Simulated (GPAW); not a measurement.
## KZnF3: what the settings do to the optical spectrum

Settings are changed, step by step, from a base run on KZnF3.

Main program and level: GPAW 26.7.0; DFT, RPBE, plane-wave PAW (GPAW data sets), scalar-relativistic, RPA, optical limit.

Report form: the programs' logs are mostly left out.

### Step 1. The structure

It takes space group Pm-3m (No. 221, cubic). Conventional cell: a = 4.050 Å, b = 4.050 Å, c = 4.050 Å, α = 90.00°, β = 90.00°, γ = 90.00°. Nearest to Zn lie 6 F at 2.02 Å. Nearest to K lie 12 F at 2.86 Å. Nearest to F lie 2 Zn at 2.02 Å and 4 K at 2.86 Å. Farther neighbours and most contacts between anions are not listed.

### Step 2. Ground state

First the ground state: is it a metal or has it a gap?

This step: DFT, RPBE, plane-wave PAW (GPAW data sets), scalar-relativistic, ground state (GPAW 26.7.0).

The input, gs.py:

```python
from ase import Atoms
from ase.dft.bandgap import bandgap
from gpaw import GPAW, PW, FermiDirac

atoms = Atoms(['Zn', 'K', 'F', 'F', 'F'],
              cell=[[4.05000000, 0.00000000, 0.00000000],
                    [0.00000000, 4.05000000, 0.00000000],
                    [0.00000000, 0.00000000, 4.05000000]],
              scaled_positions=[[0.50000000, 0.50000000, 0.50000000],
                                [0.00000000, 0.00000000, 0.00000000],
                                [0.50000000, 0.00000000, 0.50000000],
                                [0.00000000, 0.50000000, 0.50000000],
                                [0.50000000, 0.50000000, 0.00000000]],
              pbc=[True, True, True])
atoms.calc = GPAW(mode=PW(500), xc='RPBE', kpts={'size': (6, 6, 6), 'gamma': True},
                  occupations=FermiDirac(0.05), maxiter=150, txt='gs.txt')
print('energy (eV)', atoms.get_potential_energy())
print('Fermi level (eV)', atoms.calc.get_fermi_level())
print('valence electrons', atoms.calc.get_number_of_electrons())
print('gap (eV)', bandgap(atoms.calc, output=None)[0])
print('direct gap (eV)', bandgap(atoms.calc, direct=True, output=None)[0])
atoms.calc.write('gs.gpw')
```

Run with:

```bash
OMP_NUM_THREADS=1 python gs.py
```

Elapsed: 16 s, on 1 thread of Arm Neoverse V2, shared host; peak memory 0.16 GiB.

Read-outs, printed or worked out from the files:

| Property | Result |
| --- | --- |
| energy | -18.64 eV |
| Fermi energy | 3.936 eV |
| gap on the k-mesh | 4.007 eV |
| direct gap on the mesh | 5.857 eV |
| electrons | 42 |

There is a gap, 4.01 eV on this mesh (points off the mesh can give less), so no carriers' term is needed.

### Step 3. Bands for the response

The response needs many more empty bands than the density does.

This step: DFT, RPBE, plane-wave PAW (GPAW data sets), scalar-relativistic, bands at fixed density (GPAW 26.7.0).

The input, nscf.py:

```python
from ase.dft.bandgap import bandgap
from gpaw import GPAW, FermiDirac

calc = GPAW('gs.gpw').fixed_density(kpts={'size': (6, 6, 6), 'gamma': True}, nbands=51, convergence={'bands': 45},
                                    occupations=FermiDirac(0.001), txt='nscf.txt')
print('gap (eV)', bandgap(calc, output=None)[0])
print('direct gap (eV)', bandgap(calc, direct=True, output=None)[0])
print('top band over the Fermi level (eV)', min(calc.get_eigenvalues(kpt=k)[44] for k in range(len(calc.get_ibz_k_points()))) - calc.get_fermi_level())
calc.write('full.gpw', mode='all')
```

Run with:

```bash
OMP_NUM_THREADS=1 python nscf.py
```

It took 39 s on 1 thread; peak memory 0.19 GiB.

### Step 4. Dielectric function, RPA

Transitions between filled and empty bands, summed over the zone, give the optical response, so mesh, band count and broadening shape it.

The induced potential is part of this response.

This step: DFT, RPBE, plane-wave PAW (GPAW data sets), scalar-relativistic, RPA, optical limit (GPAW 26.7.0).

The input, df.py:

```python
from gpaw.response.df import DielectricFunction

df = DielectricFunction('full.gpw', frequencies={'type': 'nonlinear', 'domega0': 0.03, 'omega2': 8},
                        ecut=50,
                        eta=0.15,
                        nbands=45,
                        txt='df.txt')
for direction in ['x']:
    df.get_dielectric_function(xc='RPA', direction=direction, filename=f'df_{direction}.csv')
```

Run with:

```bash
OMP_NUM_THREADS=1 python df.py
```

Wall time 6.8 s (1 thread); peak memory 0.32 GiB.

Numbers from this step:

```
electronic dielectric constant ε∞, mean over x, y and z (by symmetry where fewer were run) : 2.181
```

The Im ε, E ∥ x has structure finer than the step of the table below, so its rows give means over 0.5 eV, whole bins alone (the curve runs from 0 to 19.9 eV). Peaks (eV: height): 6.44: 1.04, 7.97: 1.55, 8.77: 1.23, 11.25: 1.60, 13.17: 1.73, 15.63: 1.62, 16.75: 1.48.

Sum at mesh points, not converged in k; values under the direct gap are tails of Lorentzian lines. Table of Im ε, E ∥ x by photon energy; means over each step:

```tsv
photon energy (eV)	Im ε, E ∥ x
0.5	0.00141
1.0	0.00287
1.5	0.00447
2.0	0.00627
2.5	0.00841
3.0	0.0111
3.5	0.0146
4.0	0.0196
4.5	0.0276
5.0	0.0430
5.5	0.0969
6.0	0.306
6.5	0.848
7.0	0.940
7.5	1.29
8.0	1.41
8.5	1.11
9.0	1.04
9.5	0.973
10.0	0.971
10.5	1.03
11.0	1.41
11.5	1.51
12.0	1.05
12.5	0.872
13.0	1.51
13.5	1.52
14.0	1.24
14.5	1.10
15.0	1.39
15.5	1.58
16.0	1.31
16.5	1.29
17.0	1.32
17.5	1.03
18.0	0.911
18.5	0.918
19.0	0.827
19.5	0.775
```

### Step 5. Coarser mesh, 4×4×4

A change of the response mesh tests the sum over the zone.

This step: DFT, RPBE, plane-wave PAW (GPAW data sets), scalar-relativistic, bands at fixed density (GPAW 26.7.0).

Changes to nscf.py since step 3:

```diff
@@ -3,3 +3,3 @@
 
-calc = GPAW('gs.gpw').fixed_density(kpts={'size': (6, 6, 6), 'gamma': True}, nbands=51, convergence={'bands': 45},
+calc = GPAW('gs.gpw').fixed_density(kpts={'size': (4, 4, 4), 'gamma': True}, nbands=51, convergence={'bands': 45},
                                     occupations=FermiDirac(0.001), txt='nscf.txt')
```

Run with:

```bash
OMP_NUM_THREADS=1 python nscf.py
```

It took 22 s on 1 thread; peak memory 0.17 GiB.

Against step 3 (now k-mesh 4×4×4), the gap on the k-mesh stays at 4.01 eV.

### Step 6. Dielectric function on the coarser mesh, 4×4×4

This step: DFT, RPBE, plane-wave PAW (GPAW data sets), scalar-relativistic, RPA, optical limit (GPAW 26.7.0).

df.py is that of step 4.

Run with:

```bash
OMP_NUM_THREADS=1 python df.py
```

Elapsed: 4.7 s, on 1 thread; peak memory 0.32 GiB.

This step gave:

```
electronic dielectric constant ε∞, mean over x, y and z (by symmetry where fewer were run) : 2.182
```

The sum runs over mesh points 0.39 Å⁻¹ apart with no interpolation, so peaks are partly noise of the mesh and static values carry its error.

The Im ε has structure finer than the step of the table below, so its rows give means over 0.5 eV, whole bins alone (the curve runs from 0 to 19.9 eV). Peaks (eV: height): base run 6.44: 1.04, 7.97: 1.55, 8.77: 1.23, 11.25: 1.60, 13.17: 1.73, 15.63: 1.62, 16.75: 1.48; dielectric function on the coarser mesh, 4×4×4 6.93: 2.16, 7.67: 1.82, 9.28: 1.44, 10.88: 1.74, 11.71: 1.48, 13.08: 1.85, 16.03: 1.56.

The runs together. Im ε against photon energy; means over each step:

```tsv
photon energy (eV)	base run	dielectric function on the coarser mesh, 4×4×4
0.5	0.00141	0.00141
1.0	0.00287	0.00288
1.5	0.00447	0.00448
2.0	0.00627	0.00629
2.5	0.00841	0.00845
3.0	0.0111	0.0111
3.5	0.0146	0.0147
4.0	0.0196	0.0199
4.5	0.0276	0.0284
5.0	0.0430	0.0465
5.5	0.0969	0.144
6.0	0.306	0.328
6.5	0.848	0.407
7.0	0.940	1.57
7.5	1.29	1.27
8.0	1.41	1.17
8.5	1.11	0.898
9.0	1.04	1.19
9.5	0.973	1.07
10.0	0.971	0.907
10.5	1.03	1.03
11.0	1.41	1.47
11.5	1.51	1.40
12.0	1.05	1.13
12.5	0.872	0.964
13.0	1.51	1.56
13.5	1.52	1.28
14.0	1.24	1.11
14.5	1.10	1.37
15.0	1.39	1.41
15.5	1.58	1.38
16.0	1.31	1.49
16.5	1.29	1.42
17.0	1.32	1.19
17.5	1.03	0.975
18.0	0.911	0.909
18.5	0.918	0.877
19.0	0.827	0.766
19.5	0.775	0.775
```

ε∞ stays at 2.18, in 58 % of the base run's time with the bands' step included (this step alone took 4.7 s, against 6.8 s).

### Step 7. Summary of results

| Property | Result |
| --- | --- |
| electronic dielectric constant ε∞, mean over x, y and z (by symmetry where fewer were run) (RPA) | 2.18 |

**Reading.** ε∞ changes by under 1 % in “dielectric function on the coarser mesh, 4×4×4”. On the mesh the gap is 4.01 eV and the least direct gap 5.86 eV, so on this mesh the band edges lie at different points. Excitons and phonon-assisted transitions are missing; RPBE gaps are as a rule too small, which pulls the onset down and ε∞ up. In this version of GPAW the matrix elements of the optical limit are incomplete, which can lower ε − 1 by up to a tenth where first-row anions or d states rule, and shift it by more in d metals. In the base run the sum runs over mesh points 0.26 Å⁻¹ apart with no interpolation, so peaks are partly noise of the mesh and static values carry its error.

[Machine, clock and banner lines and Python warnings are left out of the logs.]

[Logs are printed without paths, hosts, clocks, repeated set-up lines and the standing remarks that a program may print on its own settings, such as how far it seeks lower states.]

[Hosts, paths, dates, database ids (printed as entryN), source tags and the programs' standing remarks are cut or masked in the printed files.]
